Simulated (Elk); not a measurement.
# Collinear magnetic orders of HoBi with Elk

A self-consistent run ends on one state, which hangs on the start. Several orders of HoBi are started in Elk and their energies compared.

Calculated with Elk 11.2.3 (patched build); PBE with U = 6.00 eV on Ho f; all-electron APW+lo, Dirac cores, scalar-relativistic bands.

## Step 1: Starting point

Symmetry: Fm-3m, No. 225, cubic system. Conventional cell: a = 6.228 Å, b = 6.228 Å, c = 6.228 Å, α = 90.00°, β = 90.00°, γ = 90.00°. Ho has 6 Bi at 3.11 Å nearest. Bi has 6 Ho at 3.11 Å nearest. Farther neighbours are not listed.

## Step 2: Run 1 (ferro +)

The parallel start comes first: it fits the smallest cell, keeps the most symmetry and shows whether parallel moments form. A Hubbard U of customary size acts on the open shell; it was not fitted to this crystal.

Moments are seeded by fields in the spheres (the last three columns under atoms), set against the wanted direction and reduced each loop.

Input file elk.in:

```
tasks
  0

xctype
  20

rgkmax
  7.0

nempty
  8

swidth
  0.005512

reducebf
  0.6

epsengy
  1e-05

maxscl
  100

lmaxi
  3

spinpol
  .true.

sppath
  './'

avec
  0.00000000000 5.88460715208 5.88460715208
  5.88460715208 0.00000000000 5.88460715208
  5.88460715208 5.88460715208 0.00000000000

atoms
  2
  'Ho.in'
  1
  0.0000000000 0.0000000000 0.0000000000   0.000000 0.000000 -0.400000
  'Bi.in'
  1
  0.5000000000 0.5000000000 0.5000000000   0.000000 0.000000 0.000000

ngridk
  10 10 10

dft+u
  1 1
  1 3 0.220496 0.000000
```

Launch:

```sh
> OMP_NUM_THREADS=4 elk
```

Numbers of over 12 decimals in the logs are rounded to 6 here.

Output:

```text
Warning(init1): few empty states an atom for a second variation :    8.000000000
 they are its basis, with spin, DFT+U, afieldc (12 by default), in Hartree-Fock and RDMFT; 30 and more for pressures
Warning(gndstate): core states of species 2 leak from the muffin-tin :   0.6986843251E-03
Warning(gndstate): forces or DFT+U at lmaxo under 8 : 6
  [figures from our tests cut]: type lmaxo 8 and lmaxapw 10

--- INFO.OUT ---
┌─────────────────────────┐
│ Elk code version 11.2.3 │
└─────────────────────────┘

All units are atomic (Hartree, Bohr, etc.)

┌─────────────────────────────────────────────────┐
│ Ground-state run starting from atomic densities │
└─────────────────────────────────────────────────┘

Lattice vectors :
   0.000000000       5.884607152       5.884607152
   5.884607152       0.000000000       5.884607152
   5.884607152       5.884607152       0.000000000

Reciprocal lattice vectors :
 -0.5338661651      0.5338661651      0.5338661651
  0.5338661651     -0.5338661651      0.5338661651
  0.5338661651      0.5338661651     -0.5338661651

Unit cell volume      :    407.5514302
Brillouin zone volume :   0.6086353650

Muffin-tin inner radius fraction :   0.1000000000E-01

Nuclei treated as point charges

Species : 1 (Ho)
 parameters loaded from : Ho.in
 name : holmium
 nuclear charge    :   -67.00000000
 electronic charge :    67.00000000
 atomic mass :    300649.5814
 muffin-tin radius :    2.800000000
 number of radial points in muffin-tin :   1393
 inner part over the whole radius :   0.9927969598E-02
 number on inner part of muffin-tin    :    998
 approximate nuclear radius :   0.9754464560E-04
 number of mesh points to nuclear radius :    514
 atomic positions (lattice), magnetic fields (Cartesian) :
  1 :   0.00000000  0.00000000  0.00000000    0.00000000  0.00000000 -0.40000000

Species : 2 (Bi)
 parameters loaded from : Bi.in
 name : bismuth
 nuclear charge    :   -83.00000000
 electronic charge :    83.00000000
 atomic mass :    380947.9285
 muffin-tin radius :    2.800000000
 number of radial points in muffin-tin :   1393
 inner part over the whole radius :   0.9976520004E-02
 number on inner part of muffin-tin    :   1001
 approximate nuclear radius :   0.1052171418E-03
 number of mesh points to nuclear radius :    526
 atomic positions (lattice), magnetic fields (Cartesian) :
  1 :   0.50000000  0.50000000  0.50000000    0.00000000  0.00000000  0.00000000

Total number of atoms per unit cell :    2
Total muffin-tin volume :    183.9046452
 ratio of muffin-tin to unit cell volume :   0.4512427918

Spin treatment :
 spin-polarised
 global magnetic field (Cartesian) :    0.000000000       0.000000000       0.000000000
 collinear magnetisation in z-direction

Number of Bravais lattice symmetries :   48
Number of crystal symmetries         :   48
Crystal has inversion symmetry
Real symmetric eigensolver will be used

k-point grid :     10    10    10
k-point offset :    0.000000000       0.000000000       0.000000000
k-point set is reduced with full crystal symmetry group
Total number of k-points :       47

Muffin-tin radius times maximum |G+k| :    7.000000000
 using average radius
Maximum |G+k| for APW functions       :    2.500000000
Maximum (1/2)|G+k|²                   :    3.125000000
Maximum |G| for potential and density :    12.00000000
Constant for pseudocharge density :    8
 order of it for each species :   15  15
 order of it for pair densities of each species (exact exchange by exxq0 0: 15) :   10  10
Radial integration step length :    1

G-vector grid sizes :     32    32    32
Number of G-vectors :    11935

Maximum angular momentum used for
 APW functions            :    8
 outer part of muffin-tin :    6
 inner part of muffin-tin :    3

Total nuclear charge    :   -150.0000000
Total core charge       :    114.0000000
Total valence charge    :    36.00000000
Total excess charge     :    0.000000000
Total electronic charge :    150.0000000

Effective Wigner radius, rₛ :   0.8656337573

Number of empty states         :     16
Total number of valence states :     70
Total number of core states    :    114

Third-order local-orbitals added for an l without core states : T
Total number of local-orbitals :     49

Exchange-correlation functional :     20     0     0
 Perdew-Burke-Ernzerhof, Phys. Rev. Lett. 77, 3865 (1996)
 gradient requirement :    1
 generalised gradient approximation (GGA)

DFT+U calculation
 fully localised limit (FLL)
 see Phys. Rev. B 52, R5467 (1995)
 species : 1 (Ho), l = 3, U =   0.22049600, J =   0.00000000

Smearing type :    3
 Fermi-Dirac
Smearing width :   0.5512000000E-02
Effective electronic temperature (K) :    1740.551937

Mixing type :    3
 Broyden mixing, J. Phys. A: Math. Gen. 17, L317 (1984)

Kohn-Sham potential initialised from atomic data

┌──────────────────────────────┐
│ Self-consistent loop started │
└──────────────────────────────┘

┌─────────────────┐
│ Loop number : 1 │
└─────────────────┘

Energies :
 Fermi                       :     0.250534
 sum of occupied eigenvalues :     -21131.105712049
 electron kinetic            :      39061.590979506
 core electron kinetic       :      38676.994611562
 Coulomb                     :     -72600.796680412
 Coulomb potential           :     -59507.293998292
 nuclear-nuclear             :     -2731.1326039905
 electron-nuclear            :     -80282.050585566
 Hartree                     :      10412.386509145
 Madelung                    :     -42847.149681266
 xc potential                :     -684.78191521273
 xc effective B-field        :    -0.690206
 external B-field            :      0.000000
 exchange                    :     -656.26063336580
 correlation                 :     -8.959426
 DFT+U                       :     0.753107
 electron entropic           :    -0.62349330665513E-02
 total energy                :     -34203.678889039
 (external B-field energy excluded from total)

Density of states at Fermi energy :    61.66046211
 (states/Hartree/unit cell)

Estimated indirect band gap :   0.8587094694E-03
 from k-point 17 to k-point 22
Estimated direct band gap   :   0.2978856098E-02
 at k-point 22

Charges :
 core                        :    114.0000000
 valence                     :    36.00000000
 interstitial                :    4.976724543
 muffin-tins (core leakage)
  species : 1 (Ho)
   atom 1                    :    62.74835302     (  0.3659480882E-05)
  species : 2 (Bi)
   atom 1                    :    82.27492244     (  0.7188589098E-03)
 total in muffin-tins        :    145.0232755
 total calculated charge     :    149.9989283
 total charge                :    150.0000000
 error                       :   0.1071747937E-02

Moments :
 interstitial                :   0.2210852434
 muffin-tins
  species : 1 (Ho)
   atom 1                    :    7.186202427
  species : 2 (Bi)
   atom 1                    :   0.4696289399E-02
 total in muffin-tins        :    7.190898716
 total moment                :    7.411983960

┌─────────────────┐
│ Loop number : 2 │
└─────────────────┘

Energies :
 Fermi                       :     0.250264
 sum of occupied eigenvalues :     -21133.482623480
 electron kinetic            :      39062.463124486
 core electron kinetic       :      38676.723356557
 Coulomb                     :     -72603.606961045
 Coulomb potential           :     -59505.744343819
 nuclear-nuclear             :     -2731.1326039905
 electron-nuclear            :     -80289.194584803
 Hartree                     :      10416.720227749
 Madelung                    :     -42850.734789135
 xc potential                :     -689.55022511991
 xc effective B-field        :    -0.718052
 external B-field            :      0.000000
 exchange                    :     -656.40663523231
 correlation                 :     -8.959378
 DFT+U                       :     0.761317
 electron entropic           :    -0.62280938218551E-02
 total energy                :     -34205.754760995
 (external B-field energy excluded from total)

Density of states at Fermi energy :    62.51818130
 (states/Hartree/unit cell)

Estimated indirect band gap :   0.4597380540E-03
 from k-point 23 to k-point 22
Estimated direct band gap   :   0.6078495446E-03
 at k-point 23

Charges :
 core                        :    114.0000000
 valence                     :    36.00000000
 interstitial                :    4.940141660
 muffin-tins (core leakage)
  species : 1 (Ho)
   atom 1                    :    62.80671106     (  0.3531259779E-05)
  species : 2 (Bi)
   atom 1                    :    82.25314728     (  0.7195127161E-03)
 total in muffin-tins        :    145.0598583
 total calculated charge     :    149.9989170
 total charge                :    150.0000000
 error                       :   0.1082968166E-02

Moments :
 interstitial                :   0.2573643301
 muffin-tins
  species : 1 (Ho)
   atom 1                    :    7.320621221
  species : 2 (Bi)
   atom 1                    :   0.2061407045E-01
 total in muffin-tins        :    7.341235292
 total moment                :    7.598599622

RMS change in Kohn-Sham potential (target) :    4.407164122     (  0.1000000000E-05)
Absolute change in total energy (target)   :    2.075871956     (  0.1000000000E-04)

[... loops 3 to 32 left out ...]

┌──────────────────┐
│ Loop number : 33 │
└──────────────────┘

Energies :
 Fermi                       :     0.237356
 sum of occupied eigenvalues :     -21130.977442261
 electron kinetic            :      39141.486519440
 core electron kinetic       :      38678.469393698
 Coulomb                     :     -72682.085877713
 Coulomb potential           :     -59395.084427514
 nuclear-nuclear             :     -2731.1326039905
 electron-nuclear            :     -80556.305126472
 Hartree                     :      10605.351852749
 Madelung                    :     -42984.543663956
 xc potential                :     -877.08766686544
 xc effective B-field        :    -0.291867
 external B-field            :      0.000000
 exchange                    :     -661.58304504172
 correlation                 :     -9.031408
 DFT+U                       :      1.093561
 electron entropic           :    -0.17789265924570E-02
 total energy                :     -34210.122029731
 (external B-field energy excluded from total)

Density of states at Fermi energy :    13.54289232
 (states/Hartree/unit cell)

Estimated indirect band gap :   0.1258219869E-02
 from k-point 2 to k-point 23
Estimated direct band gap   :   0.2450867528E-02
 at k-point 7

Charges :
 core                        :    114.0000000
 valence                     :    36.00000000
 interstitial                :    3.349246568
 muffin-tins (core leakage)
  species : 1 (Ho)
   atom 1                    :    65.06571045     (  0.2717825375E-05)
  species : 2 (Bi)
   atom 1                    :    81.58504298     (  0.6986843246E-03)
 total in muffin-tins        :    146.6507534
 total calculated charge     :    149.9991648
 total charge                :    150.0000000
 error                       :   0.8351751888E-03

Moments :
 interstitial                :   0.2559834475E-01
 muffin-tins
  species : 1 (Ho)
   atom 1                    :    3.972457210
  species : 2 (Bi)
   atom 1                    :  -0.3051027478E-01
 total in muffin-tins        :    3.941946935
 total moment                :    3.967545280

RMS change in Kohn-Sham potential (target) :   0.8799557578E-07 (  0.1000000000E-05)
Absolute change in total energy (target)   :   0.4715766408E-05 (  0.1000000000E-04)

Convergence targets achieved

┌──────────────────┐
│ Loop number : 34 │
└──────────────────┘

Energies :
 Fermi                       :     0.237356
 sum of occupied eigenvalues :     -21130.977444021
 electron kinetic            :      39141.486521507
 core electron kinetic       :      38678.469392912
 Coulomb                     :     -72682.085880965
 Coulomb potential           :     -59395.084423594
 nuclear-nuclear             :     -2731.1326039905
 electron-nuclear            :     -80556.305136863
 Hartree                     :      10605.351859888
 Madelung                    :     -42984.543669168
 xc potential                :     -877.08767461572
 xc effective B-field        :    -0.291867
 external B-field            :      0.000000
 exchange                    :     -661.58304524698
 correlation                 :     -9.031408
 DFT+U                       :      1.093561
 electron entropic           :    -0.17789277468835E-02
 total energy                :     -34210.122031124
 (external B-field energy excluded from total)

Density of states at Fermi energy :    13.54290117
 (states/Hartree/unit cell)

Estimated indirect band gap :   0.1258221407E-02
 from k-point 2 to k-point 23
Estimated direct band gap   :   0.2450868063E-02
 at k-point 7

Charges :
 core                        :    114.0000000
 valence                     :    36.00000000
 interstitial                :    3.349246527
 muffin-tins (core leakage)
  species : 1 (Ho)
   atom 1                    :    65.06571054     (  0.2717826064E-05)
  species : 2 (Bi)
   atom 1                    :    81.58504293     (  0.6986843251E-03)
 total in muffin-tins        :    146.6507535
 total calculated charge     :    149.9991648
 total charge                :    150.0000000
 error                       :   0.8351751816E-03

Moments :
 interstitial                :   0.2559829408E-01
 muffin-tins
  species : 1 (Ho)
   atom 1                    :    3.972457127
  species : 2 (Bi)
   atom 1                    :  -0.3051019847E-01
 total in muffin-tins        :    3.941946929
 total moment                :    3.967545223

┌──────────────────────────────┐
│ Self-consistent loop stopped │
└──────────────────────────────┘

Warning : core states of species 2 leak from the muffin-tin :   0.6986843251E-03

Warning : forces or DFT+U at lmaxo under 8 : 6

Wrote STATE.OUT
```

Elapsed: 3 min, on 4 threads of Arm Neoverse V1, shared host; peak memory 0.42 GiB.

Read from the output:

```
density of states at the Fermi level : 0.4977 states/eV/cell
moment between the spheres           : 0.02560 μB
magnetization                        : 3.968 μB
final state                          : ferromagnetic
largest moment                       : 3.972 μB
```

After 34 cycles the largest moment stands at 3.97 μB.

[end of part 1 of 2]

[Logs and program files are shortened in this print: banners, set-up blocks, solver, clock and traceback lines can be left out without a mark of their own.]

[Logs are printed without paths, hosts, clocks, repeated set-up lines and the standing remarks that a program may print on its own settings, such as how far it seeks lower states.]

[Hosts, paths, dates, database ids (printed as entryN), source tags and the programs' standing remarks are cut or masked in the printed files.]

[Where a cell is said to come from a database of computed structures, the database is the Materials Project.]
